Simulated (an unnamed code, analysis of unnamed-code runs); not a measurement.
**BN (F-43m): the host for defect calculations**

Before any defect goes in: BN (F-43m) at rest, and how it screens a charge.

Main program and level: unnamed code; plane-wave PAW DFT, r2SCAN; relaxation of the host's cell and atoms, in the first sound run; inputs show where later runs differ.

### Step 1. The starting structure

The structure is cubic, space group F-43m (No. 216). The conventional cell has a = 3.606 Å, b = 3.606 Å, c = 3.606 Å, α = 90.00°, β = 90.00°, γ = 90.00°. Nearest to B lie 4 N at 1.56 Å. Nearest to N lie 4 B at 1.56 Å. Farther neighbours and most contacts between anions are not listed.

### Step 2. Host cell relaxation

Lattice and positions are set free, within the symmetry that the program keeps.

Input file cell/input.yaml:

```yaml
crystal:
  lattice:
    - [0.0, 1.8028977, 1.8028977]
    - [1.8028977, 0.0, 1.8028977]
    - [1.8028977, 1.8028977, 0.0]
  atoms:
    - { symbol: B, position: [0.0, 0.0, 0.0] }
    - { symbol: "N", position: [0.25, 0.25, 0.25] }
basis:
  ecutwfc: 500
  xc_grid: 2
hamiltonian:
  xc: r2scan
kpoints:
  mp_grid: { grid: [13, 13, 13] }
scf:
  occupations: { method: fixed }
  max_iter: 100
relax:
  f_tol: 0.005
  max_steps: 60
  cell: {}
output:
  forces: true
  stress: true
checkpoint:
  write: "../cell.run"
  compress: false
  write_wavefunctions: false
  write_every: 100000
```

Run with:

```
> dft run input.yaml --threads 12 --pin off --max-ram 56524MiB --backend cuda --events-out ev --progress --plain --runs-dir out
```

Numbers of over 12 decimals in the logs are rounded to 6 here.

The program printed:

```text
Engine: dft, aarch64-unknown-linux-gnu
[...]
Pseudopotential: B, paw, valence charge 3, recommended cutoff 500 eV (meta_gga), B.paw
Pseudopotential: N, paw, valence charge 5, recommended cutoff 500 eV (meta_gga), N.paw
Functional definition: r2SCAN
[...]
Crystal: 2 atoms, lattice volume = 11.720 Å³
Basis set: ecut = 500 eV, 307 PW (Γ), exchange–correlation on 40×40×40 points (8 copies of the dense FFT grid, shifted against one another)
Bands: 8, of which v1, the nominal top of the filled ones, is band 4 counted from 1 (3 counted from 0)
[...]
Space group: F-43m (ITA 216), of the structure as read, at distance tolerance 2.3e-5 Å
k-points: 84 of 2197 (time reversal used)
[...]
Functional: x = r2scan, c = r2scan; τ floored in thin density (d = 2e-4 eV/Å³)
[...]
SCF 4 converged in 5 iterations: F = -544.006783 eV  dr2 = 9.81e-14
relax step   4: F+E_penalty+E_count = -544.00678332 eV  Δ(F+E_penalty+E_count) = -1.694e-5 eV  max|allowed force component| = 1.284e-16 eV/Å  Δτ_max = 0.0000 Å  P = -0.001 GPa  Ω = 11.759 Å³  stress o [...]
basis re-selected at this cell: Δ(F+E_penalty+E_count) = -1.694e-5 eV, ΔP = -0.002 GPa vs the last step (what re-selecting the basis moved, of the pressure what is left beyond the Pulay correction tha [...]
SCF converged after 5 iterations
Free energy (F): -544.006783 eV
[...]
Fermi energy:    11.079256 eV
--- Per-component energies (eV) ---
[...]
--- Forces (eV/Å), atoms counted from 1 ---
[...]
--- Stress (GPa, compression-positive) ---
       -0.001120       0.000000      -0.000000
        0.000000      -0.001120       0.000000
       -0.000000       0.000000      -0.001120
  P = ⅓ Tr σ = -0.0011 GPa (-0.011 kbar)
--- Band table (eV; the first three rows and the last of 84) ---
[...]
--- Relaxed structure (3 steps of the walk, 3 accepted, 1 SCFs on fresh bases) ---
[...]
```

Wall time 2.7 s (1 × NVIDIA GB200 with 12 threads of Arm Neoverse V2, shared host); peak memory 1.1 GiB.

Step by step:

| step | energy less that of the first step (eV) | largest force component (eV/Å) | pressure (GPa) | volume (Å³) |
| --- | --- | --- | --- | --- |
| 1 | 0.0000 | 0.0000 | 1.29 | 11.72 |
| 2 | -0.0001 | 0.0000 | 0.54 | 11.74 |
| 3 | -0.0001 | 0.0000 | 0.00 | 11.76 |
| 4* | -0.0002 | 0.0000 | 0.00 | 11.76 |

Relaxation steps marked * repeat the geometry before them on a plane-wave basis chosen anew for their cell, so energy and pressure can jump there.

```
conventional cell, symmetrised  before  after  change
                         a (Å)   3.606  3.610  +0.1 %
                         b (Å)   3.606  3.610  +0.1 %
                         c (Å)   3.606  3.610  +0.1 %
              volume (Å³/atom)    5.86   5.88  +0.3 %
```

The relaxed structure:

```
B N
1.0
     0.00000    1.80487    1.80487
     1.80487    0.00000    1.80487
     1.80487    1.80487    0.00000
B N
1 1
Direct
  0.00000 0.00000 0.00000
  0.25000 0.25000 0.25000
```

Numbers from this step:

```yaml
pressure: -0.001120 GPa
```

The cell grew by 0.3 % in volume.

### Step 3. Dielectric tensors of the host

The response to a uniform electric field gives the electronic dielectric tensor.

This step: plane-wave PAW DFPT, PBEsol; dielectric tensors, Born charges and zone-centre modes of the host (unnamed code).

Input file eps/input.yaml:

```yaml
crystal:
  lattice:
    - [0.0, 1.8048714951, 1.8048714951]
    - [1.8048714951, 0.0, 1.8048714951]
    - [1.8048714951, 1.8048714951, 0.0]
  atoms:
    - { symbol: B, position: [0.0, 0.0, 0.0] }
    - { symbol: "N", position: [0.25, 0.25, 0.25] }
basis:
  ecutwfc: 420
hamiltonian:
  xc: pbesol
kpoints:
  mp_grid: { grid: [11, 11, 11] }
scf:
  occupations: { method: fixed }
  max_iter: 100
phonons:
  method: dfpt
  dielectric: true
  rigid_motions: translations
```

The program printed:

```text
[...]
Crystal: 2 atoms, lattice volume = 11.759 Å³
Basis set: ecut = 420 eV, 259 PW (Γ), exchange–correlation on 36×36×36 points (8 copies of the dense FFT grid, shifted against one another)
Bands: 8, of which v1, the nominal top of the filled ones, is band 4 counted from 1 (3 counted from 0)
[...]
k-points: 216 of 1331 (irreducible under 4 space group operations, time reversal used)
[...]
SCF iter   1: F=—  HF=-533.838583 eV  |F-HF|=—  |Δ(HF+E_count)|=         —  Δρ=9.04e-3  dr2=7.35e-3  ethr=1.77e-3  ⟨swp⟩=4.0  Hψ=10132  notcnv=0  defer=360
[...]
SCF iter   2: F=—  HF=-533.836416 eV  |F-HF|=—  |Δ(HF+E_count)|=   2.17e-3  Δρ=2.57e-3  dr2=6.00e-4  ethr=9.19e-5  ⟨swp⟩=2.3  Hψ=4070  notcnv=0  defer=417
[...]
SCF iter   5: F=—  HF=-533.836233 eV  |F-HF|=—  |Δ(HF+E_count)|=   2.73e-6  Δρ=9.37e-6  dr2=4.10e-9  ethr=1.72e-8  ⟨swp⟩=2.0  Hψ=2586  notcnv=0
SCF iter   6: F=-533.836233 eV  HF=-533.836233 eV  |F-HF|=2.15e-11  |Δ(HF+E_count)|=   2.61e-9  Δρ=7.50e-7  dr2=1.52e-11  ethr=1.25e-12  ⟨swp⟩=5.1  Hψ=10329  notcnv=0
SCF 1 converged in 6 iterations: F = -533.836233 eV  dr2 = 1.52e-11
[...]
SCF converged after 6 iterations
Free energy (F): -533.836233 eV
[...]
Fermi energy:    11.204412 eV
[...]
--- Band table (eV; the first three rows and the last of 216) ---
[...]
--- Phonons (Γ-DFPT): 2 representative perturbations + reference, on 216 of 1331 k-points (Σ response iterations 10) ---
  k mesh reduced under 4 symmetry operations, with k and −k counted as one. Each operation leaves every solved perturbation unchanged. A smaller set is not considered because the run solves the response to a homogeneous field
  ASR residual: 1.856e-4 → 0.000e0 eV/Å²; symmetrization residual: 3.716e-9 eV/Å²
  ASR residual per site (eV/Å²): 9.21e-5 1.86e-4
  Γ frequencies (cm⁻¹): 0.00 0.00 0.00 1042.19 1042.19 1042.19
  ε∞ (high-frequency dielectric tensor):
        4.634624     0.000000    -0.000000
       -0.000000     4.634624    -0.000000
        0.000000     0.000000     4.634624
  ε⁰ (static dielectric tensor: ions relaxed, cell fixed):
        6.923452     0.000000    -0.000000
       -0.000000     6.923452     0.000000
        0.000000     0.000000     6.923452
  ε⁰ − ε∞ (ionic part):
        2.288827     0.000000    -0.000000
        0.000000     2.288827     0.000000
       -0.000000     0.000000     2.288827
  softest optical mode at Γ: 1042.19 cm⁻¹; the repairs (sum rule, projections) moved no ω² at Γ by more than (1.90 cm⁻¹)²
  Born effective charges Z* (e; rows j = field, columns β = displacement):
    site 0:
         1.90388   -0.00000    0.00000
         0.00000    1.90388    0.00000
        -0.00000    0.00000    1.90388
    site 1:
        -1.90388    0.00000   -0.00000
        -0.00000   -1.90388   -0.00000
         0.00000   -0.00000   -1.90388
  Z* charge neutrality: 1.510e-6 e pre-enforcement
  k-mesh period / interband length: 28.1 Å / 1.30 Å = 21.66 at k = (0.0000, 0.4545, 0.4545), direct gap 9.294 eV — 14 or more, which is no proof of convergence
  optical modes at Γ without the LO–TO term, one row a degenerate level:
      ω (cm⁻¹)  modes    IR ((D/Å)²/amu)
       1042.19      3            41.1189
  optical modes at Γ + LO–TO along q̂ = [1.0000, 0.0000, 0.0000]:
      ω (cm⁻¹)  modes    IR ((D/Å)²/amu)
       1042.19      2            27.4126
       1273.80      1            13.7063
  optical modes at Γ + LO–TO along q̂ = [0.0000, 1.0000, 0.0000]:
      ω (cm⁻¹)  modes    IR ((D/Å)²/amu)
       1042.19      2            27.4126
       1273.80      1            13.7063
  optical modes at Γ + LO–TO along q̂ = [0.0000, 0.0000, 1.0000]:
      ω (cm⁻¹)  modes    IR ((D/Å)²/amu)
       1042.19      2            27.4126
       1273.80      1            13.7063
[...]
```

Elapsed: 3.4 s, on 1 × NVIDIA GB200 with 12 threads; peak memory 1.4 GiB.

Electronic dielectric tensor:

```
4.63 0.00 0.00
0.00 4.63 0.00
0.00 0.00 4.63
```

Static dielectric tensor:

```
6.92 0.00 0.00
0.00 6.92 0.00
0.00 0.00 6.92
```

The electronic dielectric tensor is isotropic, 4.63. The static dielectric tensor is isotropic, 6.92.

### Step 4. Primitive cell on a dense mesh

A dense mesh gives the host's converged energy, against which the supercell's sampling is tested.

This step: plane-wave PAW DFT, r2SCAN; single point of the host's primitive cell on a dense mesh (unnamed code).

Input file dense/input.yaml:

```yaml
crystal:
  lattice:
    - [0.0, 1.8048714951, 1.8048714951]
    - [1.8048714951, 0.0, 1.8048714951]
    - [1.8048714951, 1.8048714951, 0.0]
  atoms:
    - { symbol: B, position: [0.0, 0.0, 0.0] }
    - { symbol: "N", position: [0.25, 0.25, 0.25] }
basis:
  ecutwfc: 500
  xc_grid: 2
hamiltonian:
  xc: r2scan
kpoints:
  mp_grid: { grid: [13, 13, 13] }
scf:
  occupations: { method: fermi_dirac, width: 0.01 }
  max_iter: 80
```

The program printed:

```text
[...]
Crystal: 2 atoms, lattice volume = 11.759 Å³
Basis set: ecut = 500 eV, 307 PW (Γ), exchange–correlation on 40×40×40 points (8 copies of the dense FFT grid, shifted against one another)
Bands: 8, of which v1, the nominal top of the filled ones, is band 4 counted from 1 (3 counted from 0)
[...]
k-points: 84 of 2197 (time reversal used)
[...]
SCF iter   2: F=—  HF=-544.006529 eV  |F-HF|=—  |Δ(HF+E_count)|=   9.21e-2  Δρ=6.54e-3  dr2=1.85e-3  dr2_τ=2.28e-4  ethr=1.53e-4  ⟨swp⟩=2.0  Hψ=2017  notcnv=0
[...]
SCF iter   5: F=—  HF=-544.006783 eV  |F-HF|=—  |Δ(HF+E_count)|=   1.29e-5  Δρ=6.17e-5  dr2=3.65e-7  dr2_τ=1.66e-8  ethr=1.96e-8  ⟨swp⟩=2.6  Hψ=1008  notcnv=0
SCF iter   6: F=-544.006783 eV  HF=-544.006783 eV  |F-HF|=2.48e-9  |Δ(HF+E_count)|=   5.01e-9  Δρ=1.03e-5  dr2=8.97e-9  dr2_τ=2.39e-10  ethr=1.25e-9  ⟨swp⟩=2.0  Hψ=1344  notcnv=0
SCF 1 converged in 6 iterations: F = -544.006783 eV  dr2 = 8.97e-9
[...]
SCF converged after 6 iterations
Free energy (F): -544.006783 eV
[...]
Fermi energy:    13.616165 eV
[...]
```

Elapsed: 1.3 s, on 1 × NVIDIA GB200 with 12 threads; peak memory 1.1 GiB; 1.8 s of CPU time.

(Part 1 of 2 ends here.)

[Logs are printed without paths, hosts, clocks, repeated set-up lines and the standing remarks that a program may print on its own settings, such as how far it seeks lower states.]

[Hosts, paths, dates, database ids (printed as entryN), source tags and the programs' standing remarks are cut or masked in the printed files.]

[Runs of the host that timed out are not shown.]

[For some hosts the program warned that the k-mesh of the response run may be too coarse for force constants and the static dielectric constant; such warnings are not always shown.]
